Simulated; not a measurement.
# Collinear magnetic orders of Sr2IrO4, part 2 of 2

A self-consistent run ends on one state, which hangs on the start. Several orders of Sr2IrO4 are therefore started and their energies compared.

Plane-wave spin-polarised DFT; first run at PBEsol with U = 2 eV on Ir d; each input names its own settings.

So far. Step 2 (Run 1 (ferro ++++)): The run ends ferromagnetic, with moments up to 0.349 μB. Step 3 (Start 2: antiferro ++−−): The run ends non-magnetic by the rule used here (no moment over 0.15 μB; the largest is 0.000), 0.660 meV an atom above the first run in free energy.

### Step 4. Order 3, typed as ferri +++−

Level of this step: PBEsol with U = 2 eV on Ir d; plane-wave spin-polarised DFT, collinear, default PAW files, self-consistent single point.

A self-consistent run from these starting moments shows which magnetic state they lead to.

The shells start from the occupation matrices of the lowest run so far, in the hope that the orders share one orbital state.

The input, input.yaml:

```yaml
crystal:
  lattice:
    - [-2.7465, 2.7465, 12.888495]
    - [2.7465, -2.7465, 12.888495]
    - [2.7465, 2.7465, -12.888495]
  atoms:
    - { symbol: Sr, position: [0.17572, 0.17572, 0.0] }
    - { symbol: Sr, position: [0.92572, 0.42572, 0.5] }
    - { symbol: Sr, position: [0.07428, 0.57428, 0.5] }
    - { symbol: Sr, position: [0.32428, 0.32428, 0.0] }
    - { symbol: Sr, position: [0.57428, 0.07428, 0.5] }
    - { symbol: Sr, position: [0.82428, 0.82428, 0.0] }
    - { symbol: Sr, position: [0.67572, 0.67572, 0.0] }
    - { symbol: Sr, position: [0.42572, 0.92572, 0.5] }
    - { symbol: Ir, position: [0.5, 0.5, 0.0], spin: 1.0 }
    - { symbol: Ir, position: [0.25, 0.75, 0.5], spin: 1.0 }
    - { symbol: Ir, position: [0.75, 0.25, 0.5], spin: 1.0 }
    - { symbol: Ir, position: [0.0, 0.0, 0.0], spin: -1.0 }
    - { symbol: O, position: [0.08455, 0.08455, 0.0] }
    - { symbol: O, position: [0.83455, 0.33455, 0.5] }
    - { symbol: O, position: [0.16545, 0.66545, 0.5] }
    - { symbol: O, position: [0.41545, 0.41545, 0.0] }
    - { symbol: O, position: [0.66545, 0.16545, 0.5] }
    - { symbol: O, position: [0.91545, 0.91545, 0.0] }
    - { symbol: O, position: [0.58455, 0.58455, 0.0] }
    - { symbol: O, position: [0.33455, 0.83455, 0.5] }
    - { symbol: O, position: [0.44372, 0.44372, 0.38744] }
    - { symbol: O, position: [0.19372, 0.30628, 0.5] }
    - { symbol: O, position: [0.05628, 0.05628, 0.61256] }
    - { symbol: O, position: [0.80628, 0.69372, 0.5] }
    - { symbol: O, position: [0.30628, 0.80628, 0.11256] }
    - { symbol: O, position: [0.55628, 0.94372, 0.0] }
    - { symbol: O, position: [0.69372, 0.19372, 0.88744] }
    - { symbol: O, position: [0.94372, 0.55628, 0.0] }
magnetization:
  spin_polarized: true
kpoints:
  mp_grid: { grid: [8, 8, 8] }
hamiltonian:
  xc: pbesol
  hubbard:
    occupation_matrices:
      a8_more:
        matrix:
          - [0.4798, 0.0, 0.0, 0.0, 0.0]
          - [0.0, 0.9707, 0.0, 0.0, 0.0]
          - [0.0, 0.0, 0.9707, 0.0, 0.0]
          - [0.0, 0.0, 0.0, 0.9177, 0.1607]
          - [0.0, 0.0, 0.0, 0.1607, 0.487]
      a8_less:
        matrix:
          - [0.4639, 0.0, 0.0, 0.0, 0.0]
          - [0.0, 0.7961, 0.0, 0.0, 0.0]
          - [0.0, 0.0, 0.7961, 0.0, 0.0]
          - [0.0, 0.0, 0.0, 0.8282, 0.158]
          - [0.0, 0.0, 0.0, 0.158, 0.4845]
      a9_more:
        matrix:
          - [0.4798, 0.0, 0.0, 0.0, 0.0]
          - [0.0, 0.9707, 0.0, 0.0, 0.0]
          - [0.0, 0.0, 0.9707, 0.0, 0.0]
          - [0.0, 0.0, 0.0, 0.9177, 0.1607]
          - [0.0, 0.0, 0.0, 0.1607, 0.487]
      a9_less:
        matrix:
          - [0.4639, 0.0, 0.0, 0.0, 0.0]
          - [0.0, 0.7961, 0.0, 0.0, 0.0]
          - [0.0, 0.0, 0.7961, 0.0, 0.0]
          - [0.0, 0.0, 0.0, 0.8282, 0.158]
          - [0.0, 0.0, 0.0, 0.158, 0.4845]
      a10_more:
        matrix:
          - [0.4798, 0.0, 0.0, 0.0, 0.0]
          - [0.0, 0.9707, 0.0, 0.0, 0.0]
          - [0.0, 0.0, 0.9707, 0.0, 0.0]
          - [0.0, 0.0, 0.0, 0.9177, -0.1607]
          - [0.0, 0.0, 0.0, -0.1607, 0.487]
      a10_less:
        matrix:
          - [0.4639, 0.0, 0.0, 0.0, 0.0]
          - [0.0, 0.7961, 0.0, 0.0, 0.0]
          - [0.0, 0.0, 0.7961, 0.0, 0.0]
          - [0.0, 0.0, 0.0, 0.8282, -0.158]
          - [0.0, 0.0, 0.0, -0.158, 0.4845]
      a11_more:
        matrix:
          - [0.4798, 0.0, 0.0, 0.0, 0.0]
          - [0.0, 0.9707, 0.0, 0.0, 0.0]
          - [0.0, 0.0, 0.9707, 0.0, 0.0]
          - [0.0, 0.0, 0.0, 0.9177, -0.1607]
          - [0.0, 0.0, 0.0, -0.1607, 0.487]
      a11_less:
        matrix:
          - [0.4639, 0.0, 0.0, 0.0, 0.0]
          - [0.0, 0.7961, 0.0, 0.0, 0.0]
          - [0.0, 0.0, 0.7961, 0.0, 0.0]
          - [0.0, 0.0, 0.0, 0.8282, -0.158]
          - [0.0, 0.0, 0.0, -0.158, 0.4845]
    sites:
      - { site: 8, l: d, u_eff: 2.0, starting_ns: [{ spin: up, occupation_matrix: a8_more }, { spin: down, occupation_matrix: a8_less }] }
      - { site: 9, l: d, u_eff: 2.0, starting_ns: [{ spin: up, occupation_matrix: a9_more }, { spin: down, occupation_matrix: a9_less }] }
      - { site: 10, l: d, u_eff: 2.0, starting_ns: [{ spin: up, occupation_matrix: a10_more }, { spin: down, occupation_matrix: a10_less }] }
      - { site: 11, l: d, u_eff: 2.0, starting_ns: [{ spin: up, occupation_matrix: a11_less }, { spin: down, occupation_matrix: a11_more }] }
    projectors: ortho-atomic
scf:
  occupations: { method: fermi_dirac, width: 0.05 }
  lower_state_search: "off"
checkpoint:
  write: ground.run
  compress: false
  write_wavefunctions: false
  write_every: 100000
```

Run with:

```bash
dft run input.yaml --threads 32 --pin off --max-ram 92160MiB --backend cuda --events-out ev --progress --plain --runs-dir out --max-vram 78GiB
```

Numbers of over 12 decimals in the logs are rounded to 6 here.

The log of the run:

```text
[...]
Crystal: 28 atoms, lattice volume = 388.885 Å³
Basis set: ecut = 420 eV, 7539 PW (Γ), FFT grids on a1+a3, a2+a3, a3
Bands: 152, of which v1, the nominal top of the filled ones, is band 122 counted from 1 (121 counted from 0)
Symmetry: 4 space group operations
[...]
k-points: 78 of 512 (time reversal used)
[...]
Starting moments: Σ|m| = 4 μB on 4 of 28 sites
[...]
SCF iter   9: F=—  HF=-84116.811482 eV  |F-HF|=—  |Δ(HF+E_count)|=   1.16e-2  Δρ=2.89e-3 (↑2.71e-3 ↓2.89e-3)  dr2=3.25e-2  dr2_m=2.29e-2  M=1.677 μB ∫|m|=1.964 μB  β_m=0.30  ethr=5.67e-5  ⟨swp⟩=2.6  Hψ=31256  notcnv=0  defer=3478
[...]
SCF 1 converged in 64 iterations: F = -84116.855336 eV  dr2 = 2.93e-8
[...]
SCF converged after 64 iterations
[...]
Occupation matrices written to <dir>
```

Elapsed: 2.2 min, on 1 × NVIDIA GB200 with 32 threads of Arm Neoverse V2, shared host; peak memory 7.8 GiB; 32 min of CPU time.

Site moment by element, in μB:

```csv
element,atoms,mean,spread (r.m.s.),least,largest
Sr,8,0.003,0.000,0.003,0.003
Ir,4,0.349,0.000,0.349,0.349
O,16,0.070,0.054,0.016,0.124
```

The atoms farthest from the mean of their element:

```csv
atom,"x, y, z (Å)",site moment (μB)
O26,"1.06, -1.06, 19.33",0.124
O28,"-1.06, 1.06, 19.33",0.124
O21,"1.06, 1.06, 6.44",0.124
O23,"1.68, 1.68, -6.44",0.124
O13,"0.00, 0.00, 2.18",0.016
O14,"0.00, 2.75, 8.62",0.016
O15,"2.75, 0.00, 4.26",0.016
O16,"0.00, 0.00, 10.71",0.016
```

The run ends ferromagnetic, with moments up to 0.349 μB; some typed moments turned over.

### Step 5. The states side by side

Lowest of the starts tried; no proof of the ground state; «order kept» is no where a typed moment turned over or fell under 0.15 μB. Ranking, by row:

```csv
typed order,final state,order kept,energy over the lowest (meV an atom),energy (meV a magnetic atom),largest moment (μB),net moment (μB a cell),atoms
ferro ++++,ferromagnetic,yes,0,0,0.349,3.243,28
ferri +++-,ferromagnetic,no,0,0,0.349,3.243,28
antiferro ++--,non-magnetic,no,0.66,4.623,0,-0.001,28
```

### Step 6. What came out

| Item | Value |
| --- | --- |
| lowest state found | ferromagnetic (typed ferro ++++) |
| largest site moment in that state | 0.349 μB |
| net moment a cell in that state | 3.24 μB |
| next state | non-magnetic, 4.62 meV a magnetic atom higher |

Of the runs that finished, the ferromagnetic state from the start «ferro ++++» lies lowest, with moments up to 0.349 μB, 4.6 meV a magnetic atom below the next, a non-magnetic state. That difference is the free energy gained by forming the moments at this smearing; at zero width it is larger. 2 of 3 starts lost or turned typed moments, so their energies belong to the state reached, not the one typed. A coupling run on the lowest state with moments reads a negative rotation (-15 meV a cell at q = (0.12, -0.25, 0.25) of its cell, a point of a coarse mesh), so another order, collinear or not, may lie lower; for orders in the ranking the self-consistent energies outweigh this reading. These are free energies at a smearing of 0.05 eV; extrapolated to zero width the step to the next state is 5.79 meV a magnetic atom.

What this leaves open: Only free energies at a smearing of 0.05 eV are compared; with states at the Fermi level the differences shift at zero width. Only 2 distinct collinear end states were compared; further patterns, canted and longer-period orders are not in the ranking. Computed site moments are spin alone, inside a sphere; measured ones hold the orbital part as well. The cell is a database entry; whether it is the phase that this substance takes at low temperature was not checked, so the results belong to this structure alone. The self-consistent state leaves out spin–orbit coupling, though moments sit on 4d or 5d atoms.

Calculation against experiment:

| quantity | measured | PBEsol with U = 2 eV on Ir d |
| --- | --- | --- |
| moment (Ir) (μB) | 0.208 | 0.35 (+67.9 %) |

Measured values from arxiv:1302.2890 (2013).

Verdict: The moment is off by +67.9 %. No cell relaxation is part of this session.

[Logs and program files are shortened in this print: banners, set-up blocks, solver, clock and traceback lines can be left out without a mark of their own.]

[Logs are printed without paths, hosts, clocks, repeated set-up lines and the standing remarks that a program may print on its own settings, such as how far it seeks lower states.]

[Hosts, paths, dates, database ids (printed as entryN), source tags and the programs' standing remarks are cut or masked in the printed files.]

[Where a cell is said to come from a database of computed structures, the database is the Materials Project.]
